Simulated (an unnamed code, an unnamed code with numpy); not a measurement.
## Si: band edges, effective masses and transport

Aim: where do the bands of Si have their extrema, how heavy are electrons and holes, and what Seebeck coefficient follows?

Main program and level: unnamed code; DFT r2SCAN, scalar-relativistic, plane waves, PAW; PAW set soft_1.

Experimental background.

For Si, diamond cubic (unstructured n-type silicon wafer, reference for black silicon, 300 K), “Enhanced near-infrared absorber: two-step fabricated structured black silicon and its device application” (2018, pmc:6179974) gives, by absorptance spectroscopy with Tauc analysis: band gap (indirect optical gap from Tauc plot of Kubelka-Munk function) 1.12 eV [Extrapolated Tauc tangent of Kubelka-Munk function at room temperature; phonon-assisted …].

### Step 1. Set-up

Symmetry: Fd-3m, No. 227, cubic system. The conventional cell has a = 5.431 Å, b = 5.431 Å, c = 5.431 Å, α = 90.00°, β = 90.00°, γ = 90.00°. Nearest to Si lie 4 Si at 2.35 Å.

### Step 2. A first look on a coarse mesh

A coarse mesh with broad smearing shows cheaply whether there is a gap and how far the cell is from rest. The later settings follow from it.

input.yaml reads:

```yaml
crystal:
  lattice:
    - [0.0, 2.7155, 2.7155]
    - [2.7155, 0.0, 2.7155]
    - [2.7155, 2.7155, 0.0]
  atoms:
    - { symbol: Si, position: [0.0, 0.0, 0.0] }
    - { symbol: Si, position: [0.25, 0.25, 0.25] }
kpoints:
  mp_grid: { grid: [6, 6, 6] }
hamiltonian:
  xc: r2scan
  pseudopotentials: { kind: paw, paw: { folder: soft_1 } }
scf:
  occupations: { method: gaussian, width: 0.1 }
output:
  forces: true
  stress: true
  eigenvalues: true
```

Started as:

```
> dft run input.yaml --threads 4 --pin off --max-ram 9216MiB --backend cpu --events-out ev --progress --plain --runs-dir out
```

Then come: relaxation; tighter thresholds; bands over the whole zone; search between mesh points; effective masses; boltzmann transport at constant relaxation time.

Before running: what should come out for the conduction-band minimum?

Si has an indirect gap of 0.77 eV at this level, from Γ to Γ–X at 0.84, with conductivity masses of 0.26 mₑ (from the curvature) for electrons and 0.3 mₑ (thermal average) for holes. The conduction valley is strongly anisotropic: its heaviest mass is 4.9 times its lightest. The valence top is 3-fold degenerate, so holes have several branches whose masses depend on direction.

```
gap                                                      : 0.771 eV, indirect
valence-band maximum                                     : Γ
conduction-band minimum                                  : Γ–X at 0.84
electron masses (mₑ)                                     : 0.191, 0.191, 0.934
electron valleys                                         : 6
hole masses along [100], from the top branch down (mₑ)   : 0.252, 0.252, 0.172
hole masses along [111], from the top branch down (mₑ)   : 0.63, 0.63, 0.0947
Seebeck coefficient at 300 K, n-type 1e19 cm⁻³ (x, y, z) : -311, -311, -311 µV/K
Seebeck coefficient at 300 K, p-type 1e19 cm⁻³ (x, y, z) : 323, 323, 323 µV/K
```

At 1e20 cm⁻³ and 300 K the power factor over τ is larger for holes, by a factor of 1.3; equal relaxation times are assumed, which favours heavy bands. At low doping and high temperature, carriers excited across this gap cut the Seebeck coefficient and raise the Lorenz number. Between 1e17 and 1e18 cm⁻³ the Seebeck coefficient of holes falls by 198 µV/K, the (k/e) ln 10 = 198 µV/K a decade of a non-degenerate gas. At 300 K and 1e18 cm⁻³ the holes give a Lorenz number of 2.15e-8 V²/K², against 1.86e-8 for one parabolic band: non-parabolic or further bands raise it, and so does an edge that the interpolation resolves poorly, so the value is rough. Semilocal functionals usually give gaps that are too small, and light masses that are too light along with them. Without spin–orbit coupling the valence top is threefold; the coupling would split off one band and change the heavy-hole masses. The PAW files were made for PBE, whichever functional acts on the valence electrons.

Calculation against experiment:

```
                 quantity  measured           r2SCAN
band gap (least gap) (eV)      1.12  0.77 (-0.35 eV)
```

Measured values from pmc:6179974 (2018).

Verdict: The band gap is off by -0.35 eV: fair agreement. Local and semilocal functionals usually give gaps below the measured ones. An optical gap can lie under the band gap by the exciton's binding. Zero-point and thermal motion shift the measured gap.

Measured cost of this study's runs, whether or not they are used above (unnamed code, r2SCAN, Si, 2 atoms, cutoff 500 eV), all on 4 threads of AMD EPYC (Zen 3), shared host:

| run | k-mesh | dense mesh | runs | wall time |
| --- | --- | --- | --- | --- |
| SCF | 6×6×6 | – | 1 | 1.5 s |
| cell relaxation | 8×8×8 | – | 2 | 3.2 to 5.6 s each |
| SCF, dense-mesh levels and bands, from a saved state | 8×8×8 | 18×18×18 | 1 | 3.8 s |
| SCF and states at listed k-points, from a saved state | 8×8×8 | – | 3 | 1.6 to 2.5 s each |

Each time is that of one step. Some steps read the files of earlier runs, which need not all be listed here.

[Launcher and loader lines and one remark on files are left out of these logs.]

[Logs are printed without paths, hosts, clocks, repeated set-up lines and the standing remarks that a program may print on its own settings, such as how far it seeks lower states.]

[Hosts, paths, dates, database ids (printed as entryN), source tags and the programs' standing remarks are cut or masked in the printed files.]
